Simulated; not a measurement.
**Li2Si with Na on a Li site: spectral function in the small cell's zone**

How much of the parent's band structure survives the defect in Li2Si with Na on a Li site?

Method: DFT, PBEsol, plane-wave PAW, default files, scalar-relativistic.

**1. The host crystal**

Symmetry: R-3m, No. 166, trigonal system. Conventional cell: a = 4.342 Å, b = 4.342 Å, c = 18.397 Å, α = 90.00°, β = 90.00°, γ = 120.00°. Nearest to Si lie 1 Si at 2.26 Å and 10 Li at 2.59 to 2.98 Å. Nearest to Li lie 4 Si at 2.64 to 2.79 Å and 4 Li at 2.83 to 2.88 Å. Nearest to Li lie 6 Si at 2.59 to 2.98 Å and 4 Li at 2.68 to 2.83 Å. Farther neighbours are not listed.

**2. The host crystal**

The perfect host is the reference for the supercell.

input.yaml reads:

```yaml
crystal:
  lattice:
    - [2.1709694936, 1.2534098215, 6.1324290037]
    - [-2.1709694936, 1.2534098215, 6.1324290037]
    - [0.0, -2.5068196431, 6.1324290037]
  atoms:
    - { symbol: Si, position: [0.93853336, 0.93853336, 0.93853336] }
    - { symbol: Si, position: [0.06146664, 0.06146664, 0.06146664] }
    - { symbol: Li, position: [0.20504755, 0.20504755, 0.20504755] }
    - { symbol: Li, position: [0.79495245, 0.79495245, 0.79495245] }
    - { symbol: Li, position: [0.64099866, 0.64099866, 0.64099866] }
    - { symbol: Li, position: [0.35900134, 0.35900134, 0.35900134] }
kpoints:
  mp_grid: { grid: [6, 6, 6] }
scf:
  occupations: { method: fermi_dirac, width: 0.05 }
  n_extra_bands: 4
hamiltonian:
  xc: pbesol
  pseudopotentials: { kind: paw }
output:
  forces: true
  stress: true
```

On the command line:

```console
dft run input.yaml --threads 2 --pin off --max-ram 6144MiB --backend cpu --events-out ev --progress --plain --runs-dir out
```

Numbers of over 12 decimals in the logs are rounded to 6 here.

The program printed:

```text
basis.fft_grid_basis auto: the FFT boxes are laid along the combinations [[1, 0, -1], [0, 1, -1], [0, 0, 1]] of the cell's own vectors, 4.342, 4.342 and 6.625 Å long. The dense box has 30×30×45 points. Along the cell's own vectors, as sized, it would have 45×45×45, 2.25 times as many. Of the 12 symmetry operations that the crystal satisfies within crystal.symmetry.tolerance (time reversal apart; of a slab, those that [...]
scf.n_extra_bands = 4 over 10 filled bands (N_el = 20.0): the run solves 14 bands
Engine: dft, aarch64-unknown-linux-gnu
Pseudopotentials: kind: paw
Pseudopotential: Si, paw, valence charge 4, recommended cutoff 420 eV (normal), Si.paw
Pseudopotential: Li, paw, valence charge 3, recommended cutoff 420 eV (normal), Li.paw
Functional definition: PBEsol
  exchange = pbesol_x
  correlation = pbesol_c
Crystal: 6 atoms, lattice volume = 100.122 Å³
Basis set: ecut = 420 eV, 1995 PW (Γ), FFT grids on a1−a3, a2−a3, a3, exchange–correlation on 60×60×90 points (8 copies of the dense FFT grid, shifted against one another)
Bands: 14, of which v1, the nominal top of the filled ones, is band 10 counted from 1 (9 counted from 0)
Symmetry: 12 space group operations
Space group: R-3m (ITA 166), of the structure as read, at distance tolerance 4.6e-5 Å
k-points: 32 of 216
Non-local potential: Si, projectors of the file, l = 0: 2, l = 1: 2, l = 2: 2
Non-local potential: Li, projectors of the file, l = 0: 3, l = 1: 2, l = 2: 1
PAW form: soft (Blöchl's): semilocal exchange-correlation on the pseudo side does not see the compensation charge
PAW frozen core: Si, regenerated for the run's functional, and the local potential with it (the file was generated under x = pbe(κ = 0.804, μ = 0.219515), c = pbe(β = 0.066725))
PAW one-centre angular grid: Si, 110 points (default); XC on 64 Gauss nodes
PAW one-centre angular grid: Li, 110 points (default); XC on 64 Gauss nodes
Initial density: superposition of atomic densities (neutral atoms: chi_scale 0, normalization atom), corrected by the library's trained network
Initial wavefunctions: pseudopotential atomic-orbital guess
Functional: x = pbesol(κ = 0.804, μ = 0.123457), c = pbesol(β = 0.046)
SCF iter   1: F=—  HF=-2056.315085 eV  |F-HF|=—  |Δ(HF+E_count)|=         —  Δρ=1.98e-3  dr2=3.02e-3  ethr=1.77e-3  ⟨swp⟩=6.1  Hψ=2809  notcnv=0
preconditioner: auto → none  [insulator: Δε(μ)=0.381 eV  Ē_g=6.246 eV  σ=0.050 eV  W_gap=0.60  n_scr=16 (ndim 8)  ℏωp=12.9 eV  f_vac=0.000  D(μ)=0.75/eV (n_scr^D=2)  ε∞_Penn≈5.2]
SCF iter   2: F=—  HF=-2056.312408 eV  |F-HF|=—  |Δ(HF+E_count)|=   2.68e-3  Δρ=8.40e-4  dr2=4.70e-4  ethr=1.51e-5  ⟨swp⟩=2.5  Hψ=995  notcnv=0
SCF iter   3: F=—  HF=-2056.312115 eV  |F-HF|=—  |Δ(HF+E_count)|=   2.93e-4  Δρ=1.36e-4  dr2=5.51e-5  ethr=2.35e-6  ⟨swp⟩=2.0  Hψ=723  notcnv=0
SCF iter   4: F=—  HF=-2056.312093 eV  |F-HF|=—  |Δ(HF+E_count)|=   2.19e-5  Δρ=5.89e-5  dr2=9.47e-6  ethr=2.75e-7  ⟨swp⟩=2.0  Hψ=578  notcnv=0
SCF iter   5: F=—  HF=-2056.312091 eV  |F-HF|=—  |Δ(HF+E_count)|=   1.54e-6  Δρ=2.02e-5  dr2=3.09e-7  ethr=4.73e-8  ⟨swp⟩=2.0  Hψ=560  notcnv=0
SCF iter   6: F=-2056.312092 eV  HF=-2056.312092 eV  |F-HF|=2.31e-9  |Δ(HF+E_count)|=   1.15e-7  Δρ=3.46e-6  dr2=8.90e-9  ethr=5.00e-10  ⟨swp⟩=4.0  Hψ=1396  notcnv=0
SCF 1 converged in 6 iterations: F = -2056.312092 eV  dr2 = 8.90e-9
  greatest PAW one-centre occupation: 1.000 electrons in one spin orbital (limit 2), on the Li atom at site 5 (counted from 0), in its partial waves of l = 0
SCF converged after 6 iterations
Free energy (F): -2056.312092 eV
Harris-Foulkes:  -2056.312092 eV  (|F-HF|=2.31e-9)
Internal energy: -2056.306231 eV  (E = F + TS)
E sigma→0 (E₀):  -2056.309162 eV
Entropy (-TS):   -0.005860 eV (-0.977 meV/atom)
Fermi energy:    3.563526 eV
--- Per-component energies (eV) ---
  E_band       = -337.333860
  E_kinetic    = 166.108234
  E_local      = -566.307821  (includes V_loc(G=0)·N_el)
  E_nonlocal   = -80.179650
  E_hartree    = 170.901968
  E_xc         = -150.805654
  E_vxc        = -147.378650  (∫ρ·V_xc dr)
  E_paw        = -1075.973126  (= ΣΔE_a)
  E_vpaw       = -51.379638  (= ΣTr[D̂ρ^β])
  E_aug_tail   = 0.000080  (compensation charges beyond the density's cutoff)
  E_ewald      = -520.113385
  E_core_change = 0.063121  (= ΣΔE_core)
  E_smearing   = -0.005860  (= −TS)
  E_closure    = -0.000000  (closes the sum)
  Σ components = -2056.312092   (vs F -2056.312092, Δ=0.00e0)
--- Forces (eV/Å), atoms counted from 1 ---
  atom   1  Si     0.00000000     0.00000000    -0.14372146
  atom   2  Si     0.00000000    -0.00000000     0.14372146
  atom   3  Li     0.00000000    -0.00000000     0.01821047
  atom   4  Li     0.00000000     0.00000000    -0.01821047
  atom   5  Li     0.00000000    -0.00000000     0.09315842
  atom   6  Li     0.00000000     0.00000000    -0.09315842
  max |Σ_I F_I| component: 1.73e-17 eV/Å
--- Stress (GPa, compression-positive) ---
       -0.465064       0.000000       0.000000
        0.000000      -0.465064      -0.000000
       -0.000000      -0.000000      -0.433944
  P = ⅓ Tr σ = -0.4547 GPa (-4.547 kbar)
```

Wall time 1.3 s (2 threads of Arm Neoverse V2, shared host); peak memory 0.34 GiB.

The column dr2 measures how far the density is from self-consistency, as an energy; F and HF (Harris–Foulkes) agree once it is small.

Numbers from this step:

```
free energy             : -2056.3121 eV
energy at zero smearing : -2056.3092 eV
smearing term TS        : 0.005860 eV
Fermi energy            : 3.564 eV
symmetry operations     : 12
pressure                : -0.4547 GPa
```

The largest force, 0.14 eV/Å, shows that the atoms would still move at this level, mesh and basis.

**3. Relaxing the atoms**

System of this step: NaLi15Si8. The cell holds 24 atoms: 8 Si, 15 Li and 1 Na. Its edges and angles: a = 7.921 Å, b = 7.921 Å, c = 7.921 Å, α = 113.5°, β = 66.5°, γ = 113.5°. It derives from Li2Si. How the cell was made: dopant; site: Li; dopant: Na. Nearest the centre at fractional (0.705, 0.295, 0.205): Na14 at 0.00 Å, Si2 at 2.64 Å, Si7 at 2.79 Å, Si8 at 2.79 Å, Si5 at 2.79 Å, Li18 at 2.83 Å, Li9 at 2.88 Å, Li11 at 2.88 Å.

Atoms near a foreign or missing neighbour move off the ideal sites, so they are relaxed first.

input.yaml reads:

```yaml
crystal:
  lattice:
    - [0.0, -5.0136392861, -6.1324290037]
    - [-4.3419389872, -2.5068196431, 6.1324290037]
    - [-4.3419389872, 2.5068196431, -6.1324290037]
  atoms:
    - { symbol: Si, position: [0.56146664, 0.93853336, 0.56146664] }
    - { symbol: Si, position: [0.56146664, 0.43853336, 0.06146664] }
    - { symbol: Si, position: [0.06146664, 0.43853336, 0.56146664] }
    - { symbol: Si, position: [0.06146664, 0.93853336, 0.06146664] }
    - { symbol: Si, position: [0.43853336, 0.06146664, 0.43853336] }
    - { symbol: Si, position: [0.43853336, 0.56146664, 0.93853336] }
    - { symbol: Si, position: [0.93853336, 0.56146664, 0.43853336] }
    - { symbol: Si, position: [0.93853336, 0.06146664, 0.93853336] }
    - { symbol: Li, position: [0.29495245, 0.20504755, 0.29495245] }
    - { symbol: Li, position: [0.29495245, 0.70504755, 0.79495245] }
    - { symbol: Li, position: [0.79495245, 0.70504755, 0.29495245] }
    - { symbol: Li, position: [0.79495245, 0.20504755, 0.79495245] }
    - { symbol: Li, position: [0.70504755, 0.79495245, 0.70504755] }
    - { symbol: Na, position: [0.70504755, 0.29495245, 0.20504755] }
    - { symbol: Li, position: [0.20504755, 0.29495245, 0.70504755] }
    - { symbol: Li, position: [0.20504755, 0.79495245, 0.20504755] }
    - { symbol: Li, position: [0.85900134, 0.64099866, 0.85900134] }
    - { symbol: Li, position: [0.85900134, 0.14099866, 0.35900134] }
    - { symbol: Li, position: [0.35900134, 0.14099866, 0.85900134] }
    - { symbol: Li, position: [0.35900134, 0.64099866, 0.35900134] }
    - { symbol: Li, position: [0.14099866, 0.35900134, 0.14099866] }
    - { symbol: Li, position: [0.14099866, 0.85900134, 0.64099866] }
    - { symbol: Li, position: [0.64099866, 0.85900134, 0.14099866] }
    - { symbol: Li, position: [0.64099866, 0.35900134, 0.64099866] }
kpoints:
  mp_grid: { grid: [4, 4, 4] }
scf:
  occupations: { method: fermi_dirac, width: 0.05 }
  n_extra_bands: 25
hamiltonian:
  xc: pbesol
  pseudopotentials: { kind: paw }
output:
  forces: true
relax:
  f_tol: 0.04
  max_steps: 40
```

The program printed:

```text
[...]
Crystal: 24 atoms, lattice volume = 400.489 Å³
Basis set: ecut = 420 eV, 7887 PW (Γ), exchange–correlation on 108×108×108 points (8 copies of the dense FFT grid, shifted against one another)
Bands: 68, of which v1, the nominal top of the filled ones, is band 43 counted from 1 (42 counted from 0)
Symmetry: 6 space group operations
[...]
k-points: 13 of 64 (time reversal used)
[...]
SCF iter   1: F=—  HF=-9497.337143 eV  |F-HF|=—  |Δ(HF+E_count)|=         —  Δρ=2.10e-3  dr2=1.79e-2  ethr=1.77e-3  ⟨swp⟩=8.0  Hψ=4506  notcnv=0  defer=101
[...]
SCF iter   6: F=-9497.324561 eV  HF=-9497.324561 eV  |F-HF|=3.88e-7  |Δ(HF+E_count)|=   3.84e-7  Δρ=1.36e-5  dr2=1.86e-6  ethr=1.50e-8  ⟨swp⟩=1.8  Hψ=2281  notcnv=0
SCF 1 converged in 6 iterations: F = -9497.324561 eV  dr2 = 1.86e-6
[...]
relax step   1: F+E_penalty+E_count = -9497.32456094 eV  Δ(F+E_penalty+E_count) = +0.000e0 eV  max|allowed force component| = 6.182e-1 eV/Å  Δτ_max = 0.0000 Å  (6 SCF iters, dr2 threshold 4.00e-5 eV, accepted)
[...]
iter 1 solved again at ethr=5.16e-4 eV; its pass at ethr=3.10e-3 eV (dr2=4.44e-1 eV) is discarded
[...]
SCF iter   6: F=-9497.462221 eV  HF=-9497.462223 eV  |F-HF|=2.21e-6  |Δ(HF+E_count)|=   5.98e-6  Δρ=2.16e-5  dr2=4.16e-6  ethr=2.78e-8  ⟨swp⟩=4.0  Hψ=2325  notcnv=0
SCF 2 converged in 6 iterations: F = -9497.462221 eV  dr2 = 4.16e-6
[...]
relax step   2: F+E_penalty+E_count = -9497.46222089 eV  Δ(F+E_penalty+E_count) = -1.377e-1 eV  max|allowed force component| = 1.822e-1 eV/Å  Δτ_max = 0.1660 Å  (6 SCF iters, dr2 threshold 2.39e-5 eV, accepted)
SCF iter   1: F=—  HF=-9497.501428 eV  |F-HF|=—  |Δ(HF+E_count)|=         —  Δρ=1.79e-3  dr2=3.15e-2  ethr=5.61e-4  ⟨swp⟩=4.6  Hψ=1868  notcnv=0  defer=193
[...]
SCF iter   6: F=-9497.493960 eV  HF=-9497.493961 eV  |F-HF|=2.73e-7  |Δ(HF+E_count)|=   6.53e-7  Δρ=8.39e-6  dr2=7.13e-7  ethr=2.41e-9  ⟨swp⟩=4.0  Hψ=2333  notcnv=0
SCF 3 converged in 6 iterations: F = -9497.493960 eV  dr2 = 7.13e-7
relax step   3: F+E_penalty+E_count = -9497.49396026 eV  Δ(F+E_penalty+E_count) = -3.174e-2 eV  max|allowed force component| = 4.301e-2 eV/Å  Δτ_max = 0.0545 Å  (6 SCF iters, dr2 threshold 2.07e-6 eV, accepted)
[...]
relax step   4: F+E_penalty+E_count = -9497.49882438 eV  Δ(F+E_penalty+E_count) = -4.864e-3 eV  max|allowed force component| = 4.255e-2 eV/Å  Δτ_max = 0.0743 Å  (6 SCF iters, accepted)
SCF iter   1: F=—  HF=-9497.499834 eV  |F-HF|=—  |Δ(HF+E_count)|=         —  Δρ=3.04e-4  dr2=1.31e-3  ethr=3.68e-6  ⟨swp⟩=2.5  Hψ=1589  notcnv=0  defer=196
[...]
SCF iter   5: F=-9497.499644 eV  HF=-9497.499644 eV  |F-HF|=3.69e-8  |Δ(HF+E_count)|=   2.20e-7  Δρ=2.69e-6  dr2=7.80e-8  ethr=1.16e-10  ⟨swp⟩=3.0  Hψ=2737  notcnv=0
SCF 5 converged in 5 iterations: F = -9497.499644 eV  dr2 = 7.80e-8
relax step   5: F+E_penalty+E_count = -9497.49964366 eV  Δ(F+E_penalty+E_count) = -8.193e-4 eV  max|allowed force component| = 6.629e-3 eV/Å  Δτ_max = 0.0093 Å  (5 SCF iters, accepted)
SCF converged after 5 iterations
Free energy (F): -9497.499644 eV
[...]
Internal energy: -9497.456400 eV  (E = F + TS)
E sigma→0 (E₀):  -9497.478022 eV
Entropy (-TS):   -0.043244 eV (-1.802 meV/atom)
Fermi energy:    3.788752 eV
[...]
--- Forces (eV/Å), atoms counted from 1 ---
  atom   1  Si     0.00000000    -0.00154520    -0.00212660
  atom   2  Si     0.00000000    -0.00000000     0.00182829
  atom   3  Si     0.00133818     0.00077260    -0.00212660
  atom   4  Si    -0.00133818     0.00077260    -0.00212660
  atom   5  Si     0.00000000    -0.00460618     0.00345495
  atom   6  Si     0.00000000    -0.00000000     0.00263766
  atom   7  Si     0.00398907     0.00230309     0.00345495
  atom   8  Si    -0.00398907     0.00230309     0.00345495
  atom   9  Li     0.00000000    -0.00018531     0.00235841
  atom  10  Li     0.00000000     0.00000000    -0.00172908
  atom  11  Li     0.00016048     0.00009266     0.00235841
  atom  12  Li    -0.00016048     0.00009266     0.00235841
  atom  13  Li     0.00000000    -0.00088584     0.00060561
  atom  14  Na     0.00000000     0.00000000    -0.00662784
  atom  15  Li     0.00076716     0.00044292     0.00060561
  atom  16  Li    -0.00076716     0.00044292     0.00060561
  atom  17  Li    -0.00000000     0.00321605    -0.00113048
  atom  18  Li     0.00000000     0.00000000    -0.00086524
  atom  19  Li    -0.00278518    -0.00160802    -0.00113048
  atom  20  Li     0.00278518    -0.00160802    -0.00113048
  atom  21  Li     0.00000000    -0.00274848    -0.00120280
  atom  22  Li     0.00000000     0.00000000    -0.00108728
  atom  23  Li     0.00238025     0.00137424    -0.00120280
  atom  24  Li    -0.00238025     0.00137424    -0.00120280
  max |Σ_I F_I| component: 3.38e-5 eV/Å
--- Relaxed structure (5 steps of the walk, 5 accepted, 0 SCFs on fresh bases) ---
  F+E_penalty+E_count = -9497.49964366 eV   max|allowed force component| = 6.629e-3 eV/Å
  atoms:
    - { symbol: Si, position: [0.559709, 0.936598, 0.563402] }
    - { symbol: Si, position: [0.555635, 0.444365, 0.055635] }
    - { symbol: Si, position: [0.063402, 0.440291, 0.563402] }
    - { symbol: Si, position: [0.063402, 0.936598, 0.059709] }
    - { symbol: Si, position: [0.422140, 0.052800, 0.447200] }
    - { symbol: Si, position: [0.433380, 0.566620, 0.933380] }
    - { symbol: Si, position: [0.947200, 0.577860, 0.447200] }
    - { symbol: Si, position: [0.947200, 0.052800, 0.922140] }
    - { symbol: Li, position: [0.288825, 0.204844, 0.295156] }
    - { symbol: Li, position: [0.295597, 0.704403, 0.795597] }
    - { symbol: Li, position: [0.795156, 0.711175, 0.295156] }
    - { symbol: Li, position: [0.795156, 0.204844, 0.788825] }
    - { symbol: Li, position: [0.705567, 0.795757, 0.704243] }
    - { symbol: Na, position: [0.705642, 0.294358, 0.205642] }
    - { symbol: Li, position: [0.204243, 0.294433, 0.704243] }
    - { symbol: Li, position: [0.204243, 0.795757, 0.205567] }
    - { symbol: Li, position: [0.855421, 0.645089, 0.854911] }
    - { symbol: Li, position: [0.864896, 0.135104, 0.364896] }
    - { symbol: Li, position: [0.354911, 0.144579, 0.854911] }
    - { symbol: Li, position: [0.354911, 0.645089, 0.355421] }
    - { symbol: Li, position: [0.143402, 0.356814, 0.143186] }
    - { symbol: Li, position: [0.153591, 0.846409, 0.653591] }
    - { symbol: Li, position: [0.643186, 0.856598, 0.143186] }
    - { symbol: Li, position: [0.643186, 0.356814, 0.643402] }
```

Wall time 43 s (2 threads); peak memory 0.78 GiB; 85 s of CPU time.

Step by step:

```tsv
step	energy less that of the first step (eV)	largest force component (eV/Å)
1	0.0000	0.6182
2	-0.1377	0.1822
3	-0.1694	0.0430
4	-0.1743	0.0425
5	-0.1751	0.0066
```

Forces are held to the 6 operations that the run works with; a distortion that breaks them can't arise in this run.

The atoms that moved most (Å):

```tsv
atom	dx	dy	dz	length
Li22	0.000	0.000	-0.232	0.232
Si7	-0.109	-0.063	-0.006	0.126
Si5	0.000	0.126	-0.006	0.126
Si8	0.109	-0.063	-0.006	0.126
Li18	0.000	0.000	-0.108	0.108
Si2	0.000	0.000	0.107	0.107
Si6	0.000	0.000	0.095	0.095
Li19	0.002	0.001	0.072	0.072
```

Numbers from this step:

```yaml
free_energy: -9497.4996 eV
energy_at_zero_smearing: -9497.4780 eV
smearing_term_ts: 0.04324 eV
fermi_energy: 3.789 eV
symmetry_operations: 6
```

The relaxation ends 7.3 meV an atom lower, with a largest force component of 0.0066 eV/Å.

[end of part 1 of 2]

[Logs are printed without paths, hosts, clocks, repeated set-up lines and the standing remarks that a program may print on its own settings, such as how far it seeks lower states.]

[Hosts, paths, dates, database ids (printed as entryN), source tags and the programs' standing remarks are cut or masked in the printed files.]

[Maps of the electrostatic potential energy from the program leave out the sawtooth potential of an applied field or a dipole correction, so their vacuum need not be flat; work functions include it.]
